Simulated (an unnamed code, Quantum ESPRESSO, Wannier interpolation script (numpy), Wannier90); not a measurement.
# AlFe3: intrinsic Hall effects, part 2 of 3

How large a transverse current does the Berry curvature of AlFe3 drive, and how does it follow the filling?

Quantum ESPRESSO and Wannier90; PBE, plane waves, spinors with spin–orbit coupling; Wannier interpolation.

So far. Step 2 (Self-consistent run): The run ends ferromagnetic, in the typed pattern.

## (7) Check of the interpolation

Level of this step: PBE plane-wave DFT on spinors with spin-orbit coupling, PseudoDojo norm-conserving fully relativistic potentials; Wannier interpolation (Wannier90).

Before any sum the model is held against the path.

File w.win:

```
(the same file with)
geninterp = true
```

Started as:

```console
OMP_NUM_THREADS=1 postw90.x w > geninterp.out
```

The log of the run:

```text
[excerpt: banners, tables of k-points and intermediate centres left out]
                                    SYSTEM
                                    ------
                              Lattice Vectors (Ang)
                    a_1     0.000000   2.887142   2.887142
                    a_2     2.887142   0.000000   2.887142
                    a_3     2.887142   2.887142   0.000000
                   Unit Cell Volume:      48.13207  (Ang^3)
                        Reciprocal-Space Vectors (Ang^-1)
                    b_1    -1.088132   1.088132   1.088132
                    b_2     1.088132  -1.088132   1.088132
                    b_3     1.088132   1.088132  -1.088132
 *----------------------------------------------------------------------------*
 |   Site       Fractional Coordinate          Cartesian Coordinate (Ang)     |
 +----------------------------------------------------------------------------+
 | al   1   0.00000   0.00000   0.00000   |    0.00000   0.00000   0.00000    |
 | fe   1   0.50000   0.50000   0.50000   |    2.88714   2.88714   2.88714    |
 | fe   2   0.25000   0.25000   0.25000   |    1.44357   1.44357   1.44357    |
 | fe   3   0.75000   0.75000   0.75000   |    4.33071   4.33071   4.33071    |
 *----------------------------------------------------------------------------*
 *-------------------------------- POSTW90 -----------------------------------*
 |  Number of Wannier Functions               :                62             |
 |  Number of electrons per state             :                 1             |
 |  Scissor shift applied to conduction bands :             0.000             |
 |  Number of valence bands                   :       not defined             |
 |  Fermi energy (eV)                         :             0.000             |
[... cut ...]
 |  Global interpolation k-points defined     :                 F             |
 *----------------------------------------------------------------------------*
 *----------------------------------------------------------------------------*
 *------------------------Generic Band Interpolation--------------------------*
 |  Compute Properties at given k-points      :                 T             |
 |  Calculate band gradients                  :                 F             |
 |  Write data into a single file             :                 T             |
 *----------------------------------------------------------------------------*
 *---------------------------------- K-MESH ----------------------------------*
 +----------------------------------------------------------------------------+
 |                    Distance to Nearest-Neighbour Shells                    |
 |                    ------------------------------------                    |
 |          Shell             Distance (Ang^-1)          Multiplicity         |
 |          -----             -----------------          ------------         |
 +----------------------------------------------------------------------------+
 | The b-vectors are chosen automatically                                     |
 | The following shells are used:                       1                     |
 +----------------------------------------------------------------------------+
 |                        Shell   # Nearest-Neighbours                        |
 |                        -----   --------------------                        |
 |                          1               8                                 |
 +----------------------------------------------------------------------------+
 | Completeness relation is fully satisfied [Eq. (B1), PRB 56, 12847 (1997)]  |
 +----------------------------------------------------------------------------+
 |                  b_k Vectors (Ang^-1) and Weights (Ang^2)                  |
 |                  ----------------------------------------                  |
 |            No.         b_k(x)      b_k(y)      b_k(z)        w_b           |
 |            ---        --------------------------------     --------        |
 +----------------------------------------------------------------------------+
 |                           b_k Directions (Ang^-1)                          |
 |                           -----------------------                          |
 |            No.           x           y           z                         |
 |            ---        --------------------------------                     |
 +----------------------------------------------------------------------------+
 Reading restart information from file w.chk :
 written on   at 19:50:44 ... done
 *---------------------------------------------------------------------------*
 |                      Generic Band Interpolation routines                  |
 *---------------------------------------------------------------------------*
 |                                All done.                                  |
 *---------------------------------------------------------------------------*
 *===========================================================================*
 *===========================================================================*
 All done: postw90 exiting
```

Wannier model against the run's bands. The electronic bands at the labelled points (eV, zero at the Fermi level; # counts the bands kept):

| point | #24 | #25 | #26 | #27 | #28 | #29 | #30 | #31 |
| --- | --- | --- | --- | --- | --- | --- | --- | --- |
| Γ | -0.88 | 0.94 | 0.96 | 0.99 | 1.66 | 1.66 | 1.78 | 1.78 |
| halfway | -0.85 | 0.28 | 0.32 | 0.68 | 1.30 | 1.59 | 1.64 | 1.83 |
| X | -0.91 | -0.72 | -0.72 | -0.22 | 0.00 | 0.03 | 0.45 | 0.93 |
| halfway | -0.72 | -0.67 | -0.28 | -0.22 | -0.12 | -0.05 | 0.73 | 0.74 |
| U | -0.66 | -0.57 | -0.45 | -0.15 | -0.04 | 0.37 | 0.58 | 1.15 |
| halfway | -0.53 | -0.41 | -0.37 | -0.32 | 0.28 | 0.29 | 0.32 | 1.28 |
| K | -0.66 | -0.57 | -0.45 | -0.15 | -0.04 | 0.37 | 0.58 | 1.15 |
| halfway | -0.70 | 0.08 | 0.36 | 0.49 | 1.51 | 1.52 | 1.58 | 1.59 |
| Γ | -0.88 | 0.94 | 0.96 | 0.99 | 1.66 | 1.66 | 1.78 | 1.78 |
| halfway | -0.82 | 0.41 | 0.48 | 0.48 | 1.41 | 1.59 | 1.61 | 1.72 |
| L | -0.91 | -0.48 | -0.25 | -0.08 | -0.05 | 1.40 | 1.40 | 1.68 |

The same for DFT:

| point | #24 | #25 | #26 | #27 | #28 | #29 | #30 | #31 |
| --- | --- | --- | --- | --- | --- | --- | --- | --- |
| Γ | -0.88 | 0.94 | 0.96 | 0.99 | 1.66 | 1.66 | 1.78 | 1.78 |
| X | -0.91 | -0.72 | -0.72 | -0.22 | 0.00 | 0.03 | 0.45 | 0.93 |
| U | -0.66 | -0.57 | -0.45 | -0.16 | -0.06 | 0.36 | 0.68 | 1.15 |
| K | -0.67 | -0.57 | -0.44 | -0.16 | -0.06 | 0.36 | 0.68 | 1.16 |
| Γ | -0.88 | 0.94 | 0.96 | 0.99 | 1.66 | 1.66 | 1.78 | 1.78 |
| L | -0.91 | -0.48 | -0.25 | -0.08 | -0.05 | 1.40 | 1.40 | 1.68 |

Numbers from this step:

| Item | Value |
| --- | --- |
| miss along the path near the Fermi energy, r.m.s. | 0.0117 eV |
| miss along the path near the Fermi energy, largest | 0.1009 eV |

## (8) Hall conductivity by postw90

postw90 sums the same curvature point by point at zero temperature, here on a coarse mesh as a check of size and sign.

File w.win:

```
(the same file with)
berry = true
berry_task = ahc
berry_kmesh = 20 20 20
berry_curv_adpt_kmesh = 5
berry_curv_adpt_kmesh_thresh = 100
fermi_energy_min = 14.8445
fermi_energy_max = 16.8445
fermi_energy_step = 0.1
```

Started as:

```console
OMP_NUM_THREADS=1 mpirun -n 8 postw90.x w > ahc.out
```

The log of the run:

```text
[excerpt: banners, tables of k-points and intermediate centres left out]
                                    SYSTEM
                                    ------
                              Lattice Vectors (Ang)
                    a_1     0.000000   2.887142   2.887142
                    a_2     2.887142   0.000000   2.887142
                    a_3     2.887142   2.887142   0.000000
                   Unit Cell Volume:      48.13207  (Ang^3)
                        Reciprocal-Space Vectors (Ang^-1)
                    b_1    -1.088132   1.088132   1.088132
                    b_2     1.088132  -1.088132   1.088132
                    b_3     1.088132   1.088132  -1.088132
 *----------------------------------------------------------------------------*
 |   Site       Fractional Coordinate          Cartesian Coordinate (Ang)     |
 +----------------------------------------------------------------------------+
 | al   1   0.00000   0.00000   0.00000   |    0.00000   0.00000   0.00000    |
 | fe   1   0.50000   0.50000   0.50000   |    2.88714   2.88714   2.88714    |
 | fe   2   0.25000   0.25000   0.25000   |    1.44357   1.44357   1.44357    |
 | fe   3   0.75000   0.75000   0.75000   |    4.33071   4.33071   4.33071    |
 *----------------------------------------------------------------------------*
 *-------------------------------- POSTW90 -----------------------------------*
 |  Number of Wannier Functions               :                62             |
 |  Number of electrons per state             :                 1             |
 |  Scissor shift applied to conduction bands :             0.000             |
 |  Number of valence bands                   :       not defined             |
 |  Fermi energy     :      21 steps from   14.845 to   16.845 eV             |
[... cut ...]
 ==========  -577.0340  -577.0340    -0.8975
 Fermi energy (ev):   15.8445
  Points triggering refinement:   44( 0.55%)
 AHC (S/cm)       x          y          z
 ==========  -296.3679  -296.3679    -0.5968
 Fermi energy (ev):   15.9445
  Points triggering refinement:   20( 0.25%)
 AHC (S/cm)       x          y          z
 ==========  -114.4910  -114.4910    -0.9786
 Fermi energy (ev):   16.0445
  Points triggering refinement:    6( 0.07%)
 AHC (S/cm)       x          y          z
 ==========   -86.2552   -86.2552    -3.5895
 Fermi energy (ev):   16.1445
  Points triggering refinement:   24( 0.30%)
 AHC (S/cm)       x          y          z
 ==========   -95.3157   -95.3157     0.8100
 Fermi energy (ev):   16.2445
  Points triggering refinement:    0( 0.00%)
 AHC (S/cm)       x          y          z
 ==========   -78.8615   -78.8615    -1.8027
 Fermi energy (ev):   16.3445
  Points triggering refinement:   16( 0.20%)
 AHC (S/cm)       x          y          z
 ==========   -74.0657   -74.0657    -2.2709
 Fermi energy (ev):   16.4445
  Points triggering refinement:    0( 0.00%)
 AHC (S/cm)       x          y          z
 ==========   -34.1412   -34.1412    -1.9676
 Fermi energy (ev):   16.5445
  Points triggering refinement:   36( 0.45%)
 AHC (S/cm)       x          y          z
 ==========   -69.9443   -69.9443   -11.8148
 Fermi energy (ev):   16.6445
  Points triggering refinement:    0( 0.00%)
 AHC (S/cm)       x          y          z
 ==========   -21.5304   -21.5304    -2.2571
 Fermi energy (ev):   16.7445
  Points triggering refinement:    0( 0.00%)
 AHC (S/cm)       x          y          z
 ==========   -42.2732   -42.2732    -2.0979
 Fermi energy (ev):   16.8445
  Points triggering refinement:    0( 0.00%)
 AHC (S/cm)       x          y          z
 ==========   -35.0399   -35.0399    -2.3074
 *===========================================================================*
 *===========================================================================*
 All done: postw90 exiting
```

T = 0 K, mesh [20, 20, 20]. The anomalous Hall conductivity by shift of the Fermi energy, zero at the Fermi energy typed for the model:

| shift of the Fermi energy (eV) | yz = zx (S/cm) | xy (S/cm) |
| --- | --- | --- |
| -1.000 | 47.9 | 1.9 |
| -0.900 | -144 | 2.5 |
| -0.800 | -374 | 9.1 |
| -0.700 | -650 | 5 |
| -0.600 | -760 | 15.2 |
| -0.500 | -503 | 3.9 |
| -0.400 | -547 | 19.8 |
| -0.300 | -187 | -9.2 |
| -0.200 | -310 | -8.6 |
| -0.100 | -577 | -0.9 |
| 0.000 | -296 | -0.6 |
| 0.100 | -114 | -1 |
| 0.200 | -86.3 | -3.6 |
| 0.300 | -95.3 | 0.8 |
| 0.400 | -78.9 | -1.8 |
| 0.500 | -74.1 | -2.3 |
| 0.600 | -34.1 | -2 |
| 0.700 | -69.9 | -11.8 |
| 0.800 | -21.5 | -2.3 |
| 0.900 | -42.3 | -2.1 |
| 1.000 | -35 | -2.3 |

The scan is centred on the Fermi energy typed for the model. At zero temperature and on this coarse mesh it is a rough check: at zero shift it gives (-296, -296, -1) S/cm, and the dense sum at 300 K, made further on, gives (-376, -376, 0) at a Fermi energy moved by -29 meV.

(Part 2 of 3 ends here.)

[Logs and program files are shortened in this print: banners, set-up blocks, solver, clock and traceback lines can be left out without a mark of their own.]

[Logs are printed without paths, hosts, clocks, repeated set-up lines and the standing remarks that a program may print on its own settings, such as how far it seeks lower states.]

[Hosts, paths, dates, database ids (printed as entryN), source tags and the programs' standing remarks are cut or masked in the printed files.]

[Where a cell is said to come from a database of computed structures, the database is the Materials Project.]

[Lattice constants of own cells that a recipe calls measured were typed without a cited source.]

[This study's Quantum ESPRESSO runs used version 7.5.]
